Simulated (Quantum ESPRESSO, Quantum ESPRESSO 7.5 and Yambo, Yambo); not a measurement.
# TiO2 (Rutile): one start, several treatments of the self-energy

How much does the gap of TiO2 (Rutile) depend on the approximation to the self-energy?

Method: PBE and many-body steps on it, plane waves, in Quantum ESPRESSO 7.5 and Yambo 5.3.0.

**The experiments to reproduce.**

- Gap 3.03 eV: direct gap, E perpendicular to c; optical experiment; 1.6 K; bulk crystal (literature value) (quoted in “Shallow Valence Band of Rutile GeO2 and P-type Doping”, 2020, arxiv:2011.08928).

- Gap 3.28 eV: optical bandgap after anatase to rutile transformation; spectroscopic ellipsometry; film (polycrystalline sol-gel film on Si(100), annealed at high temperature below 800 °C) (“Photocatalytic Performance of Sol-Gel Prepared TiO2 Thin Films Annealed at Various Temperatures”, 2023, pmc:10419699).

- Gap 3.09 ± 0.06 eV: optical gap from Tauc plot assuming indirect allowed transition; UV/vis diffuse reflectance, Kubelka-Munk and Tauc analysis; film (30 nm ALD shell on quartz particles, grown at 200 C, annealed in air at 500 C; rutile-rich with some anatase) on SiO2 (quartz particles) (“Defect-Mediated Crystallization of the Particulate TiO2 Photocatalyst Grown by Atomic Layer Deposition”, 2024, pmc:11726664).

- Gap 3.05 eV: band gap; bulk crystal (literature experimental value) (quoted in “Hydrogen related defects in titanium dioxide at the interface to palladium”, 2021, arxiv:2112.05953).

### Step 1. Set-up

Symmetry: P4_2/mnm, No. 136, tetragonal system. The conventional cell has a = 4.592 Å, b = 4.592 Å, c = 2.957 Å, α = 90.00°, β = 90.00°, γ = 90.00°. Ti has 6 O at 1.95 to 1.98 Å nearest. O has 3 Ti at 1.95 to 1.98 Å nearest. Farther neighbours and most contacts between anions are not listed.

Coordinates:

```cif
data_structure
_symmetry_space_group_name_H-M 'P 1'
_symmetry_Int_Tables_number 1
_cell_length_a 4.5922
_cell_length_b 4.5922
_cell_length_c 2.9574
_cell_angle_alpha 90.000
_cell_angle_beta 90.000
_cell_angle_gamma 90.000
_cell_volume 62.37
loop_
_atom_site_label
_atom_site_type_symbol
_atom_site_fract_x
_atom_site_fract_y
_atom_site_fract_z
_atom_site_occupancy
Ti1 Ti 0.00000 0.00000 0.00000 1
Ti2 Ti 0.50000 0.50000 0.50000 1
O3 O 0.30496 0.30496 0.00000 1
O4 O 0.19504 0.80496 0.50000 1
O5 O 0.69504 0.69504 0.00000 1
O6 O 0.80496 0.19504 0.50000 1
```

The cell and positions come from the Crystallography Open Database and are kept as given unless a step says otherwise.

### Step 2. Empty states on the mesh, 4×4×6 mesh, 284 bands

This step: Quantum ESPRESSO 7.5; DFT, PBE, plane waves, norm-conserving pseudopotentials.

The sums over transitions need many empty states on a uniform mesh; this step solves for them.

Input file pw.in:

```
&control
  calculation = 'nscf'
  prefix = 'x'
  outdir = 'o'
  pseudo_dir = 'pseudo'
/
&system
  ibrav = 0
  nat = 6
  ntyp = 2
  ecutwfc = 76.0
  nbnd = 284
  force_symmorphic = .true.
/
&electrons
  conv_thr = 1e-9
  electron_maxstep = 80
  diago_full_acc = .true.
  diago_thr_init = 5e-6
/
ATOMIC_SPECIES
  Ti 47.867 Ti.upf
  O 15.999 O.upf
CELL_PARAMETERS angstrom
  4.5922000000 0.0000000000 0.0000000000
  0.0000000000 4.5922000000 0.0000000000
  0.0000000000 0.0000000000 2.9574000000
ATOMIC_POSITIONS crystal
  Ti 0.0000000000 0.0000000000 0.0000000000
  Ti 0.5000000000 0.5000000000 0.5000000000
  O 0.3049600000 0.3049600000 0.0000000000
  O 0.1950400000 0.8049600000 0.5000000000
  O 0.6950400000 0.6950400000 0.0000000000
  O 0.8049600000 0.1950400000 0.5000000000
K_POINTS automatic
  4 4 6 0 0 0
```

Run with:

```bash
OMP_NUM_THREADS=1 mpirun -n 4 pw.x -nk 4 -in pw.in > pw.out
```

What it wrote:

```text
Program PWSCF v.7.5 starts

     This program is part of the open-source Quantum ESPRESSO suite
     for quantum simulation of materials; please cite
         "P. Giannozzi et al., J. Phys.:Condens. Matter 21 395502 (2009);
         "P. Giannozzi et al., J. Phys.:Condens. Matter 29 465901 (2017);
         "P. Giannozzi et al., J. Chem. Phys. 152 154105 (2020);
     in publications or presentations arising from this work. More details at

     Atomic positions and unit cell read from directory:
     o/x.save/

     Message from routine setup:
[...]
49.2291  49.7290  49.7290  51.6108  53.1332  53.7247  53.7836  53.7836
     [... 24 further rows ...]
   142.8834 142.8896 143.6103 143.8931 143.8931 144.2120 145.6224 145.6731
   145.6731 146.2864 147.0299 147.0299

          k = 0.0000 0.0000-0.7764 (  4648 PWs)   bands (ev):

     [... further k-points ...]

     highest occupied, lowest unoccupied level (ev):     9.1604   11.0771

     XML data file, pseudopotentials, collected wavefunctions

=------------------------------------------------------------------------------=
   JOB DONE.
=------------------------------------------------------------------------------=
```

Elapsed: 94 s, on 4 MPI ranks of Arm Neoverse V2, shared host; peak memory 0.69 GiB; 6.3 min of CPU time.

Numbers from this step:

```
gap                                                           : 1.917 eV
k of the valence top                                          : 0, 0, 0
k of the conduction bottom                                    : 0, 0, 0
least direct gap                                              : 1.917 eV
k points computed                                             : 28
lowest point of the top converged band, above the valence top : 137.2215 eV
```

On this mesh the gap is 1.917 eV.

The density comes from a self-consistent run that is not shown.

### Step 3. Conversion and set-up

This step: Yambo 5.3.0; conversion and set-up on PBE, plane waves, norm-conserving pseudopotentials.

The states are converted to the many-body program's format and the q mesh is built.

Run with:

```bash
(cd o/x.save; p2y > p2y.log; mv SAVE ../..); yambo > setup.log
```

What it wrote:

```text
 Yambo, version 5.3.0

 [02] CORE Variables Setup
 =========================

  [02.01] Unit cells
  ==================

  Cell kind             :  Unknown
  Atoms in the cell     :  Ti  O
  number of Ti atoms    :  2
  number of O  atoms    :   4

  List of atomic masses
  Mass of Ti    :  47.86700
  Mass of O     :  15.99900

  List of atomic coordinates    : [cc]
  Ti1       :  0.000000  0.000000  0.000000  order 1
  Ti2       :  4.339000  4.339000  2.794338  order 2
  O1       :  2.646443  2.646443  0.000000  order 3
  O2       :  1.692557  6.985443  2.794338  order 4
[...]
K/Q-points units:
 rlu = crystal or reduced units; cc = cartesian coordinates; iku = interal k-units

 Q [ 1]         [rlu]:  0.000000  0.000000  0.000000
 Q [ 2]         [rlu]:  0.000000  0.000000  0.166667
 Q [ 3]         [rlu]:  0.000000  0.000000  0.333333
[...]
Q [ 8]         [rlu]:  0.000000  0.250000 -0.500000
 Q [ 9]         [rlu]:  0.000000 -0.500000  0.000000
 Q [10]         [rlu]:  0.000000 -0.500000  0.166667
     [... 16 further rows ...]
 Q [27]         [rlu]: -0.250000  0.250000 -0.333333
 Q [28]         [rlu]: -0.250000  0.250000  0.500000

  [03.01] X indexes
  =================

   [03.01.01] Sigma indexes
   ========================

 [06] Game Over & Game summary
```

### Step 4. G0W0, Godby-Needs plasmon pole

Now the one-shot GW correction: screening in the RPA, then the self-energy of the levels asked for.

This step: G0W0 on PBE, plane waves, norm-conserving pseudopotentials.

Input file gw2.in:

```
HF_and_locXC
gw0
dyson
ppa
em1d
rim_cut
RandQpts= 1000000
RandGvec= 1 RL
EXXRLvcs= 76 Ry
VXCRLvcs= 304 Ry
Chimod= "HARTREE"
% BndsRnXp
 1 | 130 |
%
NGsBlkXp= 10 Ry
% LongDrXp
 1 | 1 | 1 |
%
% GbndRnge
 1 | 130 |
%
DysSolver= "n"
ExtendOut
PPAPntXp= 27.21138 eV
% QPkrange
 1 | 1 | 23 | 26 |
%
```

Run with:

```bash
OMP_NUM_THREADS=1 mpirun -n 4 yambo -F gw2.in -J gw2 -C gw2 > gw2.log
```

What it wrote:

```text
 Yambo, version 5.3.0

 [02] CORE Variables Setup
 =========================

  [... cell, symmetries and grids as in the set-up ...]

  [02.05] Energies & Occupations
  ==============================

  [X] === General ===
  [X] Electronic Temperature                        :  0.000000  0.000000 [eV K]
  [X] Bosonic    Temperature                        :  0.000000  0.000000 [eV K]
  [X] Finite Temperature mode                       : no
  [X] El. density                                   :  0.76964E+24 [cm-3]
  [X] Fermi Level                                   :  9.160422 [eV]

  [X] === Gaps and Widths ===
  [X] Conduction Band Min                           :  1.916629 [eV]
  [X] Valence Band Max                              :  0.000000 [eV]
  [X] Filled Bands                                  :  24
  [X] Empty Bands                                   :   25  284
  [X] Direct Gap                                    :  1.916629 [eV]
  [X] Direct Gap localized at k                     :  1
  [X] Indirect Gap                                  :  1.916629 [eV]
  [X] Indirect Gap between kpts                     :  1  1
  [X] Last valence band width                       :  1.613132 [eV]
  [X] 1st conduction band width                     :  1.090840 [eV]

 [03] Transferred momenta grid and indexing
 ==========================================

 IBZ Q-points                                      :  28
 BZ  Q-points                                      :   96

 K/Q-points units:
 rlu = crystal or reduced units; cc = cartesian coordinates; iku = interal k-units

 Q [ 1]         [rlu]:  0.000000  0.000000  0.000000
 Q [ 2]         [rlu]:  0.000000  0.000000  0.166667
 Q [ 3]         [rlu]:  0.000000  0.000000  0.333333
 Q [ 4]         [rlu]:  0.000000  0.000000 -0.500000
 Q [ 5]         [rlu]:  0.000000  0.250000  0.000000
 Q [ 6]         [rlu]:  0.000000  0.250000  0.166667
 Q [ 7]         [rlu]:  0.000000  0.250000  0.333333
 Q [ 8]         [rlu]:  0.000000  0.250000 -0.500000
 Q [ 9]         [rlu]:  0.000000 -0.500000  0.000000
 Q [10]         [rlu]:  0.000000 -0.500000  0.166667
     [... 16 further rows ...]
 Q [27]         [rlu]: -0.250000  0.250000 -0.333333
 Q [28]         [rlu]: -0.250000  0.250000  0.500000

 [04] Coloumb potential Random Integration (RIM)
 ===============================================

  [04.01] RIM initialization
  ==========================

  * Diagonal components only detected *

  8 x (sBL volume)        :  0.049115 [a.u.]
  sBZ random points       :  1000000
  Points outside the sBZ  :   7992674
  RL volume               :  0.589375 [a.u.]
  Integrated volume       :  0.589915 [a.u.]

  [04.02] RIM integrals
  =====================

  Gamma point sphere radius             :  0.066428 [a.u.]
  Points outside the sphere             :   799783
  [Int_sBZ(q=0) 1/q^2]*(Vol_sBZ)^(-1/3) =:  7.677029
                                 should be <:  7.795600

  Summary of Coulomb integrals for non-metallic bands |Q|[au] RIM/Bare

  Q [1] 0.100000E-4 0.984790 * Q [5] 0.181009 1.043104
  Q [2] 0.187378 1.065409 * Q [25] 0.255985 1.045688
  Q [13] 0.255985 1.045781 * Q [6] 0.260528 1.051772
  Q [26] 0.317237 1.034933 * Q [14] 0.317237 1.036010
  Q [9] 0.362018 1.018051 * Q [3] 0.374757 1.023161
  Q [17] 0.404748 1.016534 * Q [10] 0.407637 1.017887
[...]
Q [28] 0.617677 1.009626 * Q [16] 0.617677 1.008790
  Q [23] 0.634474 1.008620 * Q [12] 0.668620 1.007716
  Q [20] 0.692689 1.007148 * Q [24] 0.760336 1.006109

 [WARNING] [Xp] User bands 1-130 break level degeneracy

 [05] Dipoles
 ============

  [05.01] Setup: observables and procedures
  =========================================

  [WARNING] [x,Vnl] slows the Dipoles computation. To neglect it rename the ns.kb_pp file

 [06] Dynamic Dielectric Matrix (PPA)
 ====================================

 [WR./gw2//ndb.pp]---------------------------------------------------------------
  Brillouin Zone Q/K grids (IBZ/BZ)                :   28   96   28   96
  RL vectors                                       :   6025 [WF]
  Coulomb cutoff potential                         : none
  Electronic Temperature                           :  0.000000 [K]
  Bosonic    Temperature                           :  0.000000 [K]
  PPA    diel. fun.  energies                      : Perdew, Burke & Ernzerhof(X)+Perdew, Burke & Ernzerhof(C)
  wavefunctions                                    : Perdew, Burke & Ernzerhof(X)+Perdew, Burke & Ernzerhof(C)
  Global Gauge                                     : length
  X matrix size                                    :  233
  X band range                                     :    1  130
  X e/h energy range                               : -1.000000 -1.000000 [eV]
  X Time ordering                                  : R
  X Hxc Kernel                                     : HARTREE
  X Drude frequency                                :  0.000000  0.000000
  X poles                                          :  100.0000 [o/o]
  RL vectors in the sum                            :   6025
  [r,Vnl] included                                 : yes
  Field direction                                  :  0.577350E-5  0.577350E-5  0.577350E-5
  BZ energy Double Grid                            : no
  BZ energy DbGd points                            : 0
  BZ Q point size factor                           : -1.000000
  X Optical Averaged directions                    : none

 [07] Local Exchange-Correlation + Non-Local Fock
 ================================================

 [VXC] Plane waves :   37691
 [EXS] Plane waves :   4695

 QP @ state[ 1 ] K range:  1  1
 QP @ state[ 1 ] b range:  23  26

 [xc] Functional : Perdew, Burke & Ernzerhof(X)+Perdew, Burke & Ernzerhof(C)
 [xc] LIBXC used to calculate xc functional
  PP Number of Atomic Species                      :  2
  NLCC RL compoments                               :   37691
  PP Number of Atomic Species                      :  2
  NLCC RL compoments                               :   37691

 [xc] E_xc :  -28.60621 [Ha]
      E_xc :  -57.21243 [Ry]

  Local XC kind (lXC) : Perdew, Burke & Ernzerhof(X)+Perdew, Burke & Ernzerhof(C)
  Non-Local XC kind (nlXC) : Hartree-Fock

  Corrections @ K [1] :  [eV]
 <23|nlXC|23> = -25.15177  0.36887E-17 <23|lXC|23> = -20.67067 -0.37763E-15
 <24|nlXC|24> = -25.10644 -0.22006E-16 <24|lXC|24> = -20.44719  0.94408E-16
 <25|nlXC|25> = -12.15189 -0.11245E-17 <25|lXC|25> = -20.15405  0.000000
 <26|nlXC|26> = -12.10936 -0.75085E-19 <26|lXC|26> = -19.78077  0.000000

 [08] Dyson equation: Newton solver
 ==================================

  [08.01] G0W0 (W PPA)
  ====================

  [  GW  ] Bands range     :    1  130
  [GW/PPA] G damping       :  0.100000 [eV]

  QP @ state[ 1 ] K range:  1  1
  QP @ state[ 1 ] b range:  23  26

   Sc/G bands                                       :    1  130
   Sc/G damping                                     :  0.100000 ev
   Sc bands terminator                              : no
   Sx RL components                                 :   4695

   QP @ state[ 1 ] K range                          :  1  1
   QP @ state[ 1 ] b range                          :  23  26
   GF energies kind                                 : Perdew, Burke & Ernzerhof(X)+Perdew, Burke & Ernzerhof(C)
   GF WF`s kind                                     : Perdew, Burke & Ernzerhof(X)+Perdew, Burke & Ernzerhof(C)
   Xs energies kind                                 : Perdew, Burke & Ernzerhof(X)+Perdew, Burke & Ernzerhof(C)
   Xs WF`s kind                                     : Perdew, Burke & Ernzerhof(X)+Perdew, Burke & Ernzerhof(C)

 [11] Game Over & Game summary
```

Hardware: 4 MPI ranks.

This step gave:

* G0W0 gap on the points computed: 3.371 eV
* starting gap on the mesh: 1.917 eV
* k of the valence top: 0, 0, 0
* k of the conduction bottom: 0, 0, 0
* least direct G0W0 gap on the computed points: 3.371 eV
* Z at the valence top: 0.7588
* Z at the conduction bottom: 0.7714

The gap on the mesh goes from 1.92 eV to 3.37 eV, a correction of +1.45 eV.

[end of part 1 of 2]

[Paths, hosts, dates, memory and timing lines, banners, echoed tables and standing remarks are left out of the program output.]

[Logs are printed without paths, hosts, clocks, repeated set-up lines and the standing remarks that a program may print on its own settings, such as how far it seeks lower states.]

[Runs of the session that timed out or met a known fault of the program may be left out.]

[Hosts, paths, dates, database ids (printed as entryN), source tags and the programs' standing remarks are cut or masked in the printed files.]
